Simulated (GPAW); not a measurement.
# Bands by layer and vacuum level of bilayer T-TiS2, part 2 of 4

Wanted: the bands by layer, the work function or ionisation potential, and valence spectra of bilayer T-TiS2.

GPAW 26.7.0; DFT, PBE, PAW datasets of GPAW, plane waves, scalar-relativistic.

So far: The structure; The crystal that the slab is cut from.

## 3. Relaxation

System of this step: TiS2. The cell holds 6 atoms: 4 S and 2 Ti. Its edges and angles: a = 3.426 Å, b = 3.426 Å, c = 23.879 Å, α = 90.0°, β = 90.0°, γ = 120.0°. It derives from TiS2. How the cell was made: sheets cut from a layered crystal; 2 sheets. Regions: L1, 1 atom (1 S); L2, 1 atom (1 Ti); L3, 1 atom (1 S); rest, 3 atoms (2 S and 1 Ti). Vacuum lies along c.

The cut or typed positions aren't at rest, and spectra shift with geometry, so the relaxation comes first.

File run.py:

```python
import json
import numpy as np
from ase import Atoms
from ase.parallel import paropen
from gpaw import GPAW, PW, FermiDirac, Mixer, MixerDif, setup_paths
from ase.constraints import FixAtoms
from ase.optimize import BFGS

atoms = Atoms(['S', 'Ti', 'S', 'S', 'Ti', 'S'],
              cell=[[3.425742, 0.0, 0.0], [-1.712871, 2.966779, 0.0], [0.0, 0.0, 23.878947]],
              scaled_positions=[[0.666667, 0.333333, 0.685916], [0.333333, 0.666667, 0.627202], [0.0, 0.0, 0.568468], [0.666667, 0.333333, 0.431475], [0.333333, 0.666667, 0.372707], [0.0, 0.0, 0.314084]],
              pbc=(True, True, True))
params = dict(mode=PW(420),
              xc='PBE',
              kpts={'size': (12, 12, 1), 'gamma': True},
              occupations=FermiDirac(0.05),
              nbands=-8,
              maxiter=200,
              txt='gs.txt',
              mixer=Mixer(0.05, 8, 80))
atoms.calc = calc = GPAW(**params)
opt = BFGS(atoms, trajectory='relax.traj', logfile='relax.log')
done = opt.run(fmax=0.03, steps=45)
atoms.get_potential_energy()
ef = calc.get_fermi_level()
nk, ns = len(calc.get_ibz_k_points()), calc.get_number_of_spins()
out = dict(free=atoms.get_potential_energy(force_consistent=True), ef=ef, nel=calc.get_number_of_electrons(), cell=atoms.cell[:], frac=atoms.get_scaled_positions(wrap=False),
           eig=[[calc.get_eigenvalues(k, s) for k in range(nk)] for s in range(ns)], forces=atoms.get_forces(apply_constraint=False), done=bool(done))
out['v'] = calc.get_electrostatic_potential().mean(axis=(0, 1))
with paropen('out.json', 'w') as f:
    json.dump(out, f, default=lambda a: a.tolist())
```

Started as:

```sh
OMP_NUM_THREADS=1 mpirun -n 4 gpaw python run.py > run.log
```

Numbers of over 12 decimals in the logs are rounded to 6 here.

Output:

```text
__  _  _
 | _ |_)|_||  |
 |__||  | ||/\| - 26.7.0

units:  Angstrom and eV
cores:  4
OpenMP: True

Versions:

Paths:

Git-hashes:

OMP_NUM_THREADS: 1

Environment variables:
  GPAW_CPUPY:          False
  GPAW_DEBUG:          False
  GPAW_MPI_BACKEND:    cgpaw
  GPAW_MPI_OPTIONS:    None
  GPAW_NO_C_EXTENSION: False
  GPAW_NO_GPU_MPI:     False
  GPAW_TRACE:          False
  GPAW_USE_GPUS:       False

Input parameters:
  mode=PW(ecut=420.0),
  kpts=MonkhorstPack(size=(12, 12, 1), gamma=True),
  maxiter=200,
  mixer=Pulay(name='pulay', nmaxold=8, beta=0.05, weight=80, sigma=0.015, g_ss=None),
  nbands=-8,
  occupations=Occupations(name='fermi-dirac', width=0.05, fixmagmom=False),
  xc=XC(name='PBE')

Diagonalizing LCAO Hamiltonian
Converting LCAO to pw mode

            S

         Ti

       S

            S
         Ti

       S

Atoms  # Å, Bohr magnetons
|   | symbol |         x |        y |         z |    initial magnetic moments |
|---|--------|-----------|----------|-----------|-----------------------------|
| 0 |      S |  1.712873 | 0.988925 | 16.378952 | ( 0.0000,  0.0000,  0.0000) |
| 1 |     Ti | -0.000002 | 1.977854 | 14.976923 | ( 0.0000,  0.0000,  0.0000) |
| 2 |      S |  0.000000 | 0.000000 | 13.574417 | ( 0.0000,  0.0000,  0.0000) |
| 3 |      S |  1.712873 | 0.988925 | 10.303169 | ( 0.0000,  0.0000,  0.0000) |
| 4 |     Ti | -0.000002 | 1.977854 |  8.899851 | ( 0.0000,  0.0000,  0.0000) |
| 5 |      S |  0.000000 | 0.000000 |  7.499995 | ( 0.0000,  0.0000,  0.0000) |

Unit cell  # Å
| periodic |         x |        y |         z |   lengths |     angles |
|----------|-----------|----------|-----------|-----------|------------|
|      yes |  3.425742 | 0.000000 |  0.000000 |  3.425742 |  90.000000 |
|      yes | -1.712871 | 2.966779 |  0.000000 |  3.425741 |  90.000000 |
|      yes |  0.000000 | 0.000000 | 23.878947 | 23.878947 | 120.000005 |

Number of symmetries: 1
Symmetry operations  # r_c * U_cc + t_c -> r_c
|   | kind |            matrix            |
|---|------|------------------------------|
| 0 |  E   |  1, 0, 0,  0, 1, 0,  0, 0, 1 |

BZ-sampling:
  Number of BZ points: 144
  Number of IBZ points: 74

  Monkhorst-Pack size: [12, 12, 1]
  Monkhorst-Pack shift: [0.041667, 0.041667, 0.0]

K-points  # in reciprocal-cell coordinates
|     |                                coordinates |     weight |
|-----|--------------------------------------------|------------|
|   0 | ( -0.00000000,  -0.00000000,   0.00000000) | 0.00694444 |
|   1 | ( -0.00000000,   0.08333333,   0.00000000) | 0.01388889 |
|   2 | ( -0.00000000,   0.16666667,   0.00000000) | 0.01388889 |
|   3 | ( -0.00000000,   0.25000000,   0.00000000) | 0.01388889 |
|   4 | ( -0.00000000,   0.33333333,   0.00000000) | 0.01388889 |
|   5 | ( -0.00000000,   0.41666667,   0.00000000) | 0.01388889 |
|   6 | ( -0.00000000,   0.50000000,   0.00000000) | 0.00694444 |
|   7 | (  0.08333333,  -0.41666667,   0.00000000) | 0.01388889 |
|   8 | (  0.08333333,  -0.33333333,   0.00000000) | 0.01388889 |
|   9 | (  0.08333333,  -0.25000000,   0.00000000) | 0.01388889 |
| ... |                                            |            |
|  73 | (  0.50000000,   0.50000000,   0.00000000) | 0.00694444 |

Plane wave coefficients: 4758
Cutoff: 420.0 eV

Spin-components: 1 (collinear spins)
Bands:           32
Projectors:      32
Spin-degeneracy: 2
Datatype:        complex128

  Storage: CPU
  Wave functions: 179_854_336 bytes (44_963_584 per core)
  Projectors: 146_131_648 bytes (36_532_912 per core)

Parallelization:
  kpt:    4
  domain: 1
  band:   1

Density:
  Valence electrons: 48.0
  Components: 1
  Grid points: [ 18  18 120]
  Charge: 0.0  # |e|

Potential:
  Grid points: [ 18  18 120]

species:
  S:
    name:    Sulfur
    Z:       16.0
    valence: 6
    core:    10
    charge:  0.0  # [|e|]
    file:    S.PBE.gz
    compensation charges:
      type: gauss
      rc: 0.24  # [Å]
      lmax: 2
    cutoffs:
      filter: 1.77  # [Å]
      core: 1.66  # [Å]
    projectors
    | kind |    occ | energy [eV] | rcut [Å] |
    |------|--------|-------------|----------|
    |   3s |  2.000 |     -17.254 |    0.974 |
    |   3p |  4.000 |      -7.008 |    0.979 |
    |    s |        |       9.957 |    0.974 |
    |    p |        |      20.203 |    0.979 |
    |    d |        |       0.000 |    0.900 |

    Using partial waves for S as LCAO basis

  Ti:
    name:    Titanium
    Z:       22.0
    valence: 12
    core:    10
    charge:  0.0  # [|e|]
    file:    Ti.PBE.gz
    compensation charges:
      type: gauss
      rc: 0.38  # [Å]
      lmax: 2
    cutoffs:
      filter: 2.23  # [Å]
      core: 1.02  # [Å]
    projectors
    | kind |    occ | energy [eV] | rcut [Å] |
    |------|--------|-------------|----------|
    |   3s |  2.000 |     -62.623 |    1.270 |
    |   4s |  2.000 |      -4.466 |    1.270 |
    |   3p |  6.000 |     -38.862 |    1.058 |
    |   4p |  0.000 |      -1.466 |    1.058 |
    |   3d |  2.000 |      -4.258 |    1.058 |
    |    d |        |      22.953 |    1.058 |

    Using partial waves for Ti as LCAO basis

Reference energy: -89878.508154  # eV

eigensolver:
  PPCG
  Converge bands: occupied
  niter=2

density mixing:
  Pulay-Mixer
  Linear mixing parameters: 0.05
  Old densities: 8
  Fourier metric: weight=80, sigma=0.015

occupation numbers:
  Fermi-Dirac:
    width: 0.0500  # eV

poisson solver:
  ecut: 3360.0  # eV

xc functional:
  name: PBE with 2 nearest neighbor stencil

Initialization done in: 3.372 s

convergence criteria:
- Maximum [total energy] change in last 3 cyles: 0.0005 eV / valence electron
- Maximum integral of absolute [dens]ity change: 0.0001 electrons / valence electron
- Maximum integral of absolute [eigenst]ate change: 4e-08 eV^2 / valence electron
maximum number of iterations: 200

SCF iterations
|iter     |     time |      energy | eigst |  dens |
|---------|----------|-------------|-------|-------|
|iter:   1|       0s |  -39.064002 | +0.09 |       |
|iter:   2|       7s |  -38.528356 | -1.43 | -1.02 |
|iter:   3|      13s |  -37.568207 | -0.74 | -1.10 |
|iter:   4|      19s |  -37.567998 | -1.61 | -1.34 |
|iter:   5|      26s |  -37.383352 | -1.23 | -1.34 |
|iter:   6|      32s |  -37.404870 | -1.75 | -1.64 |
|iter:   7|      39s |  -37.376130 | -2.45 | -1.61 |
|iter:   8|      45s |  -37.375879 | -2.80 | -2.36 |
|iter:   9|      51s |  -37.375792c| -4.29 | -2.75 |
|iter:  10|      58s |  -37.375660c| -4.76 | -2.80 |
|iter:  11|      64s |  -37.375631c| -5.07 | -3.01 |
|iter:  12|      70s |  -37.375673c| -5.28 | -3.29 |
[...]
|iter:  14|     544s |  -37.381453c| -7.19 | -4.01c|
|iter:  15|     547s |  -37.381453c| -7.71c| -4.55c|

Converged in 15 steps
SCF loop duration: 93.490 s (6.233 s/step)
Energy contributions relative to reference atoms: (reference = -89878.508154)

Energy contributions:
  Kinetic:          36.984326
  Coulomb:         -42.810730
  Zero:              0.347004
  External:          0.000000
  Xc:              -31.899070
  Entropy:          -0.005967
  Spinorbit:         0.000000
  ----------------------------
  Free energy:     -37.384437
  Extrapolated:    -37.381453

dipole moment: (-34.326609, 19.818458, -0.000380)  # |e|*Ang

Fermi level: -0.304
Eigenvalues  # (at kpt = [-0.000, -0.000, 0.000])
| band index |      eig [eV] | occ [0-2] |
|------------|---------------|-----------|
[...]
|        ... |               |           |
[...]
|        ... |               |           |
[...]
No gap
No difference between direct/indirect transitions

Forces  # eV/Ang
|        x |        y |        z |
|----------|----------|----------|
[...]
Force computation time: 0.530  # s

            S

         Ti

       S

            S
         Ti

       S

Atoms  # Å, Bohr magnetons
|   | symbol |         x |         y |         z |    initial magnetic moments |
|---|--------|-----------|-----------|-----------|-----------------------------|
| 0 |      S |  1.712871 |  0.988926 | 16.397563 | ( 0.0000,  0.0000,  0.0000) |
| 1 |     Ti | -0.000001 |  1.977853 | 14.979475 | ( 0.0000,  0.0000,  0.0000) |
| 2 |      S |  0.000001 | -0.000000 | 13.562468 | ( 0.0000,  0.0000,  0.0000) |
| 3 |      S |  1.712871 |  0.988926 | 10.315512 | ( 0.0000,  0.0000,  0.0000) |
| 4 |     Ti | -0.000001 |  1.977853 |  8.897662 | ( 0.0000,  0.0000,  0.0000) |
| 5 |      S |  0.000001 | -0.000000 |  7.480420 | ( 0.0000,  0.0000,  0.0000) |

Unit cell  # Å
| periodic |         x |        y |         z |   lengths |     angles |
|----------|-----------|----------|-----------|-----------|------------|
|      yes |  3.425742 | 0.000000 |  0.000000 |  3.425742 |  90.000000 |
|      yes | -1.712871 | 2.966779 |  0.000000 |  3.425741 |  90.000000 |
|      yes |  0.000000 | 0.000000 | 23.878947 | 23.878947 | 120.000005 |

Initialization done in: 0.910 s

convergence criteria:
- Maximum [total energy] change in last 3 cyles: 0.0005 eV / valence electron
- Maximum integral of absolute [dens]ity change: 0.0001 electrons / valence electron
- Maximum integral of absolute [eigenst]ate change: 4e-08 eV^2 / valence electron
maximum number of iterations: 200

SCF iterations
|iter     |     time |      energy | eigst |  dens |
|---------|----------|-------------|-------|-------|
|iter:   1|     554s |  -37.381487c| -5.39 |       |
|iter:   2|     561s |  -37.381472c| -6.19 | -3.78 |
|iter:   3|     567s |  -37.381466c| -5.95 | -4.09c|
|iter:   4|     573s |  -37.381465c| -7.29 | -4.38c|
|iter:   5|     580s |  -37.381466c| -7.03 | -4.62c|
|iter:   6|     583s |  -37.381467c| -7.62c| -4.66c|

Converged in 6 steps
SCF loop duration: 34.509 s (5.752 s/step)
Energy contributions relative to reference atoms: (reference = -89878.508154)

Energy contributions:
  Kinetic:          37.023571
  Coulomb:         -42.840624
  Zero:              0.347217
  External:          0.000000
  Xc:              -31.908652
  Entropy:          -0.005956
  Spinorbit:         0.000000
  ----------------------------
  Free energy:     -37.384445
  Extrapolated:    -37.381467

dipole moment: (-34.326851, 19.817984, -0.004074)  # |e|*Ang

Fermi level: -0.303
Eigenvalues  # (at kpt = [-0.000, -0.000, 0.000])
| band index |      eig [eV] | occ [0-2] |
|------------|---------------|-----------|
[...]
|        ... |               |           |
[...]
|        ... |               |           |
[...]
No gap
No difference between direct/indirect transitions

Forces  # eV/Ang
|        x |        y |        z |
|----------|----------|----------|
[...]
|  0.00000 | -0.00000 |  0.01594 |  # Ti   4
| -0.00000 |  0.00000 | -0.03088 |  # S    5

Force computation time: 0.523  # s

            S

         Ti

       S

            S
         Ti

       S

Atoms  # Å, Bohr magnetons
|   | symbol |         x |         y |         z |    initial magnetic moments |
|---|--------|-----------|-----------|-----------|-----------------------------|
| 0 |      S |  1.712871 |  0.988927 | 16.397629 | ( 0.0000,  0.0000,  0.0000) |
| 1 |     Ti | -0.000001 |  1.977853 | 14.979212 | ( 0.0000,  0.0000,  0.0000) |
| 2 |      S |  0.000001 | -0.000000 | 13.562771 | ( 0.0000,  0.0000,  0.0000) |
| 3 |      S |  1.712871 |  0.988927 | 10.314933 | ( 0.0000,  0.0000,  0.0000) |
| 4 |     Ti | -0.000001 |  1.977853 |  8.897970 | ( 0.0000,  0.0000,  0.0000) |
| 5 |      S |  0.000001 | -0.000000 |  7.480190 | ( 0.0000,  0.0000,  0.0000) |

Unit cell  # Å
| periodic |         x |        y |         z |   lengths |     angles |
|----------|-----------|----------|-----------|-----------|------------|
|      yes |  3.425742 | 0.000000 |  0.000000 |  3.425742 |  90.000000 |
|      yes | -1.712871 | 2.966779 |  0.000000 |  3.425741 |  90.000000 |
|      yes |  0.000000 | 0.000000 | 23.878947 | 23.878947 | 120.000005 |

Initialization done in: 0.907 s

convergence criteria:
- Maximum [total energy] change in last 3 cyles: 0.0005 eV / valence electron
- Maximum integral of absolute [dens]ity change: 0.0001 electrons / valence electron
- Maximum integral of absolute [eigenst]ate change: 4e-08 eV^2 / valence electron
maximum number of iterations: 200

SCF iterations
|iter     |     time |      energy | eigst |  dens |
|---------|----------|-------------|-------|-------|
|iter:   1|     590s |  -37.381579c| -4.81 |       |
|iter:   2|     597s |  -37.381514c| -5.45 | -3.43 |
|iter:   3|     603s |  -37.381495c| -5.28 | -3.75 |
|iter:   4|     609s |  -37.381494c| -6.96 | -4.20c|
|iter:   5|     616s |  -37.381494c| -6.93 | -4.40c|
|iter:   6|     622s |  -37.381495c| -7.61c| -4.48c|

Converged in 6 steps
SCF loop duration: 37.523 s (6.254 s/step)
Energy contributions relative to reference atoms: (reference = -89878.508154)

Energy contributions:
  Kinetic:          37.047720
  Coulomb:         -42.860612
  Zero:              0.347147
  External:          0.000000
  Xc:              -31.912774
  Entropy:          -0.005951
  Spinorbit:         0.000000
  ----------------------------
  Free energy:     -37.384471
  Extrapolated:    -37.381495

dipole moment: (-34.326856, 19.818143, -0.003056)  # |e|*Ang

Fermi level: -0.304
Eigenvalues  # (at kpt = [-0.000, -0.000, 0.000])
| band index |      eig [eV] | occ [0-2] |
|------------|---------------|-----------|
[...]
|        ... |               |           |
[...]
|         23 |        -0.295 |     0.904 |
|         24 |         0.147 |     0.000 |
|         25 |         0.147 |     0.000 |
|         26 |         0.151 |     0.000 |
|         27 |         0.151 |     0.000 |
|         28 |         0.724 |     0.000 |
|         29 |         0.978 |     0.000 |
|        ... |               |           |
|         31 |         3.260 |     0.000 |

No gap
No difference between direct/indirect transitions

Forces  # eV/Ang
|        x |        y |        z |
|----------|----------|----------|
| -0.00000 |  0.00000 |  0.02052 |  # S    0
|  0.00000 | -0.00000 | -0.00020 |  # Ti   1
| -0.00000 |  0.00000 |  0.01364 |  # S    2
| -0.00000 |  0.00000 | -0.01699 |  # S    3
|  0.00000 | -0.00000 |  0.00921 |  # Ti   4
| -0.00000 |  0.00000 | -0.02564 |  # S    5

Force computation time: 0.527  # s

timing:  # [seconds]
  Total:  631.723  # ━━━━━━━━━━━━━━━━━━━━━━━━━━━━━━━━━━━━━━━━━━━━━━━━━━━━━━━━
  Init:     2.949  # ╸
  SCF:    616.038  # ━━━━━━━━━━━━━━━━━━━━━━━━━━━━━━━━━━━━━━━━━━━━━━━━━━━━━━╸
  Forces:   4.721  # ╸
  Move:     7.294  # ╸

Max RSS: 285.641  # MiB
```

Elapsed: 11 min, on 4 MPI ranks of Arm Neoverse V1, shared host; 42 min of CPU time.

The steps of the relaxation:

```
step  energy less that of the first step (eV)  largest force (eV/Å)
   1                                   0.0000                0.2355
   2                                  -0.0019                0.1888
   3                                  -0.0057                0.0354
   4                                  -0.0057                0.0308
   5                                  -0.0057                0.0344
   6                                   0.0351                0.9334
   7                                  -0.0058                0.0312
   8                                  -0.0058                0.0309
   9                                  -0.0058                0.0256
```

The atoms that moved most (Å):

```
atom     dx     dy      dz  length
  S6  0.000  0.000  -0.020   0.020
  S1  0.000  0.000   0.019   0.019
  S4  0.000  0.000   0.012   0.012
  S3  0.000  0.000  -0.012   0.012
```

Final coordinates:

```xyz
6
Lattice="3.4257 0.0000 0.0000 -1.7129 2.9668 0.0000 0.0000 0.0000 23.8789" Properties=species:S:1:pos:R:3
S     1.7129    0.9889   16.3976
Ti    0.0000    1.9779   14.9792
S     0.0000    0.0000   13.5628
S     1.7129    0.9889   10.3149
Ti    0.0000    1.9779    8.8980
S     0.0000    0.0000    7.4802
```

Numbers from this step:

| Quantity | Value |
| --- | --- |
| free energy | -37.38 eV |
| Fermi energy | -0.3042 eV |
| work function, upper face | 5.829 eV |
| work function, lower face | 5.829 eV |

The relaxation ends 1.0 meV an atom lower, with a reported largest force of 0.026 eV/Å.

[end of part 2 of 4]

[Logs are printed without paths, hosts, clocks, repeated set-up lines and the standing remarks that a program may print on its own settings, such as how far it seeks lower states.]

[Hosts, paths, dates, database ids (printed as entryN), source tags and the programs' standing remarks are cut or masked in the printed files.]

[Maps of the electrostatic potential energy from the unnamed code leave out the sawtooth potential of an applied field or a dipole correction, so their vacuum need not be flat; work functions include it.]
